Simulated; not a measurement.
## The (111) face of fcc Al (6-atom slab): surface electronic structure

How far below the vacuum do the levels of the (111) face of fcc Al (6-atom slab) lie, and where along the normal do they sit?

What experiments report for this system:
- Work function, clean Al(111): 4.24 eV (quoted literature experimental value). Quoted in “Microstructure, Corrosion and Mechanical Properties of TiC Particles/Al-5Mg Composite Fillers for Tungsten Arc Welding of 5083 Aluminum Alloy”, 2019, pmc:6766326.

Calculated with an electronic-structure code; DFT, PBEsol, plane-wave PAW, default files, scalar-relativistic.

### 1. The starting structure

The cell holds 6 atoms: 6 Al. Its edges and angles: a = 2.864 Å, b = 2.864 Å, c = 27.690 Å, α = 90.0°, β = 90.0°, γ = 60.0°. It derives from Al. How the cell was made: stoichiometric; both faces alike. Regions: L1, 1 atom (1 Al); L2, 1 atom (1 Al); L3, 1 atom (1 Al); mid, 1 atom (1 Al); rest, 2 atoms (2 Al). Vacuum lies along c.

### 2. Relaxation

The cut or typed positions aren't at rest, and spectra shift with geometry, so the relaxation comes first. 2 atoms are held to stand for the bulk.

The input, input.yaml:

```yaml
crystal:
  lattice:
    - [2.8635066922, 0.0, 0.0]
    - [1.4317533461, 2.4798695393, 0.0]
    - [0.0, 0.0, 27.6902171181]
  atoms:
    - { symbol: Al, position: [0.0, 0.0, 0.7110893] }
    - { symbol: Al, position: [0.333333333, 0.333333333, 0.62665358] }
    - { symbol: Al, position: [0.666666667, 0.666666667, 0.54221786] }
    - { symbol: Al, position: [0.0, 0.0, 0.45778214] }
    - { symbol: Al, position: [0.333333333, 0.333333333, 0.37334642] }
    - { symbol: Al, position: [0.666666667, 0.666666667, 0.2889107] }
kpoints:
  mp_grid: { grid: [12, 12, 1] }
scf:
  occupations: { method: fermi_dirac, width: 0.05 }
  n_extra_bands: 8
hamiltonian:
  xc: pbesol
  pseudopotentials: { kind: paw }
output:
  forces: true
  write_potential: true
  volumetric_format: []
relax:
  f_tol: 0.03
  max_steps: 45
  constraints: [{ sites: [2, 3] }]
```

Started as:

```sh
$ dft run input.yaml --threads 4 --pin off --max-ram 10240MiB --backend cpu --events-out ev --progress --plain --runs-dir out
```

Numbers of over 12 decimals in the logs are rounded to 6 here.

The log of the run:

```text
scf.n_extra_bands = 8 over 9 filled bands (N_el = 18.0): the run solves 17 bands
Engine: dft, aarch64-unknown-linux-gnu
Pseudopotentials: kind: paw
Pseudopotential: Al, paw, valence charge 3, recommended cutoff 420 eV (normal), Al.paw
Functional definition: PBEsol
  exchange = pbesol_x
  correlation = pbesol_c
Crystal: 6 atoms, lattice volume = 196.632 Å³
Basis set: ecut = 420 eV, 3849 PW (Γ), exchange–correlation on 40×40×384 points (8 copies of the dense FFT grid, shifted against one another)
Bands: 17, of which v1, the nominal top of the filled ones, is band 9 counted from 1 (8 counted from 0)
Symmetry: 12 space group operations
Space group: P-3m1 (ITA 164), of the structure as read, at distance tolerance 5.8e-5 Å
k-points: 19 of 144
Non-local potential: Al, projectors of the file, l = 0: 2, l = 1: 2, l = 2: 1
PAW form: soft (Blöchl's): semilocal exchange-correlation on the pseudo side does not see the compensation charge
PAW frozen core: Al, regenerated for the run's functional, and the local potential with it (the file was generated under x = pbe(κ = 0.804, μ = 0.219515), c = pbe(β = 0.066725))
PAW one-centre angular grid: Al, 110 points (default); XC on 64 Gauss nodes
Initial density: superposition of atomic densities (neutral atoms: chi_scale 0, normalization atom), corrected by the library's trained network
Initial wavefunctions: pseudopotential atomic-orbital guess
Functional: x = pbesol(κ = 0.804, μ = 0.123457), c = pbesol(β = 0.046)
SCF iter   1: F=—  HF=-3146.446397 eV  |F-HF|=—  |Δ(HF+E_count)|=         —  Δρ=1.37e-3  dr2=7.59e-2  ethr=1.77e-3  ⟨swp⟩=9.3  Hψ=2501  notcnv=0  defer=4
preconditioner: auto → LDOS  [metal: Δε(μ)=0.011 eV  Ē_g=7.226 eV  σ=0.050 eV  W_gap=0.06  n_scr=16 (ndim 8)  ℏωp=11.2 eV  f_vac=0.407  D(μ)=3.57/eV (n_scr^D=14)  β→1.0]
SCF iter   2: F=—  HF=-3146.444494 eV  |F-HF|=—  |Δ(HF+E_count)|=   1.90e-3  Δρ=5.36e-4  dr2=1.75e-3  ethr=4.22e-4  ⟨swp⟩=1.8  Hψ=532  notcnv=0  defer=27
SCF iter   3: F=—  HF=-3146.444493 eV  |F-HF|=—  |Δ(HF+E_count)|=   5.37e-7  Δρ=2.03e-4  dr2=9.79e-4  ethr=9.72e-6  ⟨swp⟩=2.4  Hψ=498  notcnv=0  defer=30
iter 4 did not close the SCF: its close was put off for the readings that it lacked (scf_convergence_deferred on its scf_iter line)
SCF iter   4: F=-3146.444448 eV  HF=-3146.444457 eV  |F-HF|=9.08e-6  |Δ(HF+E_count)|=   3.59e-5  Δρ=3.69e-5  dr2=1.30e-5  ethr=5.44e-6  ⟨swp⟩=1.6  Hψ=354  notcnv=0  defer=30
iter 5 did not close the SCF: its close was put off for the readings that it lacked (scf_convergence_deferred on its scf_iter line)
SCF iter   5: F=-3146.444458 eV  HF=-3146.444458 eV  |F-HF|=2.32e-7  |Δ(HF+E_count)|=   3.73e-7  Δρ=8.30e-6  dr2=2.92e-7  ethr=7.25e-8  ⟨swp⟩=2.2  Hψ=456  notcnv=0  defer=30
SCF iter   6: F=-3146.444458 eV  HF=-3146.444458 eV  |F-HF|=8.80e-9  |Δ(HF+E_count)|=   4.25e-7  Δρ=1.95e-6  dr2=1.82e-8  ethr=1.62e-9  ⟨swp⟩=8.8  Hψ=2166  notcnv=0
SCF 1 converged in 6 iterations: F = -3146.444458 eV  dr2 = 1.82e-8
  greatest PAW one-centre occupation: 0.468 electrons in one spin orbital (limit 2), on the Al atom at site 5 (counted from 0), in its partial waves of l = 0
relax step   1: F+E_penalty+E_count = -3146.44445816 eV  Δ(F+E_penalty+E_count) = +0.000e0 eV  max|allowed force component| = 1.185e-1 eV/Å  Δτ_max = 0.0000 Å  (6 SCF iters, dr2 threshold 2.25e-5 eV, accepted)
Initial density: handed on by an earlier stage of this run
Initial wavefunctions: those handed on with the density
iter 1 solved again at ethr=6.61e-4 eV; its pass at ethr=3.10e-3 eV (dr2=1.19e-1 eV) is discarded
SCF iter   1: F=—  HF=-3146.460325 eV  |F-HF|=—  |Δ(HF+E_count)|=         —  Δρ=2.31e-3  dr2=1.21e-1  ethr=6.61e-4  ⟨swp⟩=1.4  Hψ=1746  notcnv=0  defer=32
preconditioner: auto → LDOS  [metal: Δε(μ)=0.117 eV  Ē_g=7.274 eV  σ=0.050 eV  W_gap=0.49  n_scr=16 (ndim 8)  ℏωp=11.2 eV  f_vac=0.411  D(μ)=3.55/eV (n_scr^D=14)  β→1.0]
SCF iter   2: F=—  HF=-3146.451632 eV  |F-HF|=—  |Δ(HF+E_count)|=   8.69e-3  Δρ=9.13e-4  dr2=1.39e-2  ethr=6.61e-4  ⟨swp⟩=2.1  Hψ=388  notcnv=0  defer=32
SCF iter   3: F=—  HF=-3146.450616 eV  |F-HF|=—  |Δ(HF+E_count)|=   1.02e-3  Δρ=4.20e-4  dr2=2.07e-3  ethr=7.72e-5  ⟨swp⟩=2.4  Hψ=450  notcnv=0  defer=33
SCF iter   4: F=—  HF=-3146.450388 eV  |F-HF|=—  |Δ(HF+E_count)|=   2.28e-4  Δρ=5.39e-5  dr2=1.29e-5  ethr=1.15e-5  ⟨swp⟩=1.7  Hψ=376  notcnv=0  defer=33
SCF iter   5: F=—  HF=-3146.450410 eV  |F-HF|=—  |Δ(HF+E_count)|=   2.27e-5  Δρ=1.75e-5  dr2=2.53e-6  ethr=7.16e-8  ⟨swp⟩=2.6  Hψ=564  notcnv=0  defer=35
SCF iter   6: F=-3146.450411 eV  HF=-3146.450411 eV  |F-HF|=1.93e-8  |Δ(HF+E_count)|=   1.64e-7  Δρ=3.61e-6  dr2=8.69e-8  ethr=5.56e-10  ⟨swp⟩=9.5  Hψ=2171  notcnv=0
SCF 2 converged in 6 iterations: F = -3146.450411 eV  dr2 = 8.69e-8
  greatest PAW one-centre occupation: 0.467 electrons in one spin orbital (limit 2), on the Al atom at site 5 (counted from 0), in its partial waves of l = 0
relax step   2: F+E_penalty+E_count = -3146.45041061 eV  Δ(F+E_penalty+E_count) = -5.952e-3 eV  max|allowed force component| = 5.251e-2 eV/Å  Δτ_max = 0.0866 Å  (6 SCF iters, accepted)
SCF iter   1: F=—  HF=-3146.453140 eV  |F-HF|=—  |Δ(HF+E_count)|=         —  Δρ=6.94e-4  dr2=1.04e-2  ethr=6.05e-4  ⟨swp⟩=2.7  Hψ=914  notcnv=0  defer=33
preconditioner: auto → LDOS  [metal: Δε(μ)=0.078 eV  Ē_g=7.242 eV  σ=0.050 eV  W_gap=0.35  n_scr=16 (ndim 8)  ℏωp=11.2 eV  f_vac=0.410  D(μ)=3.81/eV (n_scr^D=16)  β→1.0]
SCF iter   2: F=—  HF=-3146.452443 eV  |F-HF|=—  |Δ(HF+E_count)|=   6.97e-4  Δρ=2.91e-4  dr2=1.34e-3  ethr=5.75e-5  ⟨swp⟩=1.7  Hψ=517  notcnv=0  defer=35
SCF iter   3: F=—  HF=-3146.452314 eV  |F-HF|=—  |Δ(HF+E_count)|=   1.29e-4  Δρ=1.21e-4  dr2=2.28e-4  ethr=7.45e-6  ⟨swp⟩=2.2  Hψ=451  notcnv=0  defer=35
SCF iter   4: F=—  HF=-3146.452297 eV  |F-HF|=—  |Δ(HF+E_count)|=   1.74e-5  Δρ=1.75e-5  dr2=1.65e-6  ethr=1.27e-6  ⟨swp⟩=1.5  Hψ=351  notcnv=0  defer=35
SCF iter   5: F=—  HF=-3146.452284 eV  |F-HF|=—  |Δ(HF+E_count)|=   1.29e-5  Δρ=5.68e-6  dr2=2.96e-7  ethr=5.56e-10  ⟨swp⟩=11.5  Hψ=2150  notcnv=0
SCF iter   6: F=-3146.452284 eV  HF=-3146.452284 eV  |F-HF|=9.81e-9  |Δ(HF+E_count)|=   9.57e-8  Δρ=1.34e-6  dr2=2.20e-8  ethr=5.56e-10  ⟨swp⟩=9.8  Hψ=1844  notcnv=0
SCF 3 converged in 6 iterations: F = -3146.452284 eV  dr2 = 2.20e-8
relax step   3: F+E_penalty+E_count = -3146.45228387 eV  Δ(F+E_penalty+E_count) = -1.873e-3 eV  max|allowed force component| = 4.635e-3 eV/Å  Δτ_max = 0.0269 Å  (6 SCF iters, accepted)
NSCF: frozen V_eff on 19 k-points
the band table was solved once a step of the walk had ended and its energy, with any forces and stress, was formed, with the checks that follow a solve (3327 applications of the Hamiltonian). They found nothing against the state; the energy, forces and stress were not computed again (output.eigenvalues in the input reference)
WARN: The input density's exchange-correlation potential varies sharply where the density is thin. Do not read a vacuum level from v_tot or v_xc, or from such a field of the output density. On a cell that repeats whose density bears no net charge and no dipole along the vacuum's axis use v_es (v_loc + v_h of the components); under efield.dipole_correction with no amplitude use v_es + v_field, which holds any external [...]
SCF converged after 6 iterations
Free energy (F): -3146.452284 eV
Harris-Foulkes:  -3146.452284 eV  (|F-HF|=9.81e-9)
Internal energy: -3146.423170 eV  (E = F + TS)
E sigma→0 (E₀):  -3146.437727 eV
Entropy (-TS):   -0.029113 eV (-4.852 meV/atom)
Fermi energy:    1.866893 eV
--- Per-component energies (eV) ---
  E_band       = -41.024338
  E_kinetic    = 133.470259
  E_local      = -4711.104828  (includes V_loc(G=0)·N_el)
  E_nonlocal   = 62.808574
  E_hartree    = 2333.727163
  E_xc         = -234.229164
  E_vxc        = -172.053970  (∫ρ·V_xc dr)
  E_paw        = -2728.129409  (= ΣΔE_a)
  E_vpaw       = -21.597203  (= ΣTr[D̂ρ^β])
  E_aug_tail   = -0.000015  (compensation charges beyond the density's cutoff)
  E_ewald      = 1996.919415
  E_core_change = 0.114834  (= ΣΔE_core)
  E_smearing   = -0.029113  (= −TS)
  E_closure    = -0.000000  (closes the sum)
  Σ components = -3146.452284   (vs F -3146.452284, Δ=0.00e0)
--- Forces (eV/Å), atoms counted from 1 ---
  atom   1  Al    -0.00000000     0.00000000     0.00329649
  atom   2  Al    -0.00000000     0.00000000     0.00463532
  atom   3  Al    -0.00000000    -0.00000000    -0.06658050
  atom   4  Al     0.00000000     0.00000000     0.06658050
  atom   5  Al     0.00000000    -0.00000000    -0.00463532
  atom   6  Al    -0.00000000    -0.00000000    -0.00329649
  max |Σ_I F_I| component: 1.85e-17 eV/Å
--- Band table (eV; the first three rows and the last of 19) ---
  k-point 0: bands = [... 5 lower, -3.3995, -1.7020, 0.4234, 2.5297, 4.4149, 5.5846, 6.3984, 6.5477, ... 4 higher]
  k-point 1: bands = [... 5 lower, -3.2361, -1.5460, 0.5791, 2.6825, 4.5670, 5.7462, 6.5575, 6.7069, ... 4 higher]
  k-point 2: bands = [... 5 lower, -2.7483, -1.0790, 1.0420, 3.1289, 4.9915, 6.1908, 6.8593, 7.1162, ... 4 higher]
  k-point 18: bands = [... 5 lower, -0.6782, -0.1009, 0.1143, 0.1143, 0.5795, 1.2781, 1.2781, 2.7493, ... 4 higher]
--- Relaxed structure (3 steps of the walk, 3 accepted, 0 SCFs on fresh bases) ---
  F+E_penalty+E_count = -3146.45228387 eV   max|allowed force component| = 4.635e-3 eV/Å
  atoms:
    - { symbol: Al, position: [-2.67330883067654e-18, 0, 0.708933] }
    - { symbol: Al, position: [0.333333, 0.333333, 0.624761] }
    - { symbol: Al, position: [0.666667, 0.666667, 0.54221786] }
    - { symbol: Al, position: [0.0, 0.0, 0.457782] }
    - { symbol: Al, position: [0.333333, 0.333333, 0.375239] }
    - { symbol: Al, position: [0.666667, 0.666667, 0.291067] }
```

Wall time 3.4 s (4 threads of Arm Neoverse V2, shared host); peak memory 0.45 GiB; 12 s of CPU time.

Relaxation path:

| step | energy less that of the first step (eV) | largest force component (eV/Å) |
| --- | --- | --- |
| 1 | 0.0000 | 0.1185 |
| 2 | -0.0060 | 0.0525 |
| 3 | -0.0078 | 0.0046 |

Forces are held to the 12 operations that the run works with; a distortion that breaks them can't arise in this run.

The atoms that moved most (Å):

| atom | dx | dy | dz | length |
| --- | --- | --- | --- | --- |
| Al1 | 0.000 | 0.000 | -0.060 | 0.060 |
| Al6 | 0.000 | 0.000 | 0.060 | 0.060 |
| Al5 | 0.000 | 0.000 | 0.052 | 0.052 |
| Al2 | 0.000 | 0.000 | -0.052 | 0.052 |

Final coordinates:

```xyz
6
Lattice="2.8635 0.0000 0.0000 1.4318 2.4799 0.0000 0.0000 0.0000 27.6902" Properties=species:S:1:pos:R:3
Al    0.0000    0.0000   19.6305
Al    1.4318    0.8266   17.2998
Al    2.8635    1.6532   15.0141
Al    0.0000    0.0000   12.6761
Al    1.4318    0.8266   10.3905
Al    2.8635    1.6532    8.0597
```

This step gave:

```
free energy               : -3146.4523 eV
energy at zero smearing   : -3146.4377 eV
smearing term TS          : 0.02911 eV
Fermi energy              : 1.867 eV
symmetry operations       : 12
work function, upper face : 4.206 eV
work function, lower face : 4.206 eV
```

The relaxation ends 1.3 meV an atom lower, with a largest force component of 0.0046 eV/Å on the free atoms.

(Part 1 of 2 ends here.)

[Logs are printed without paths, hosts, clocks, repeated set-up lines and the standing remarks that a program may print on its own settings, such as how far it seeks lower states.]

[Hosts, paths, dates, database ids (printed as entryN), source tags and the programs' standing remarks are cut or masked in the printed files.]

[Maps of the electrostatic potential energy from the program leave out the sawtooth potential of an applied field or a dipole correction, so their vacuum need not be flat; work functions include it.]
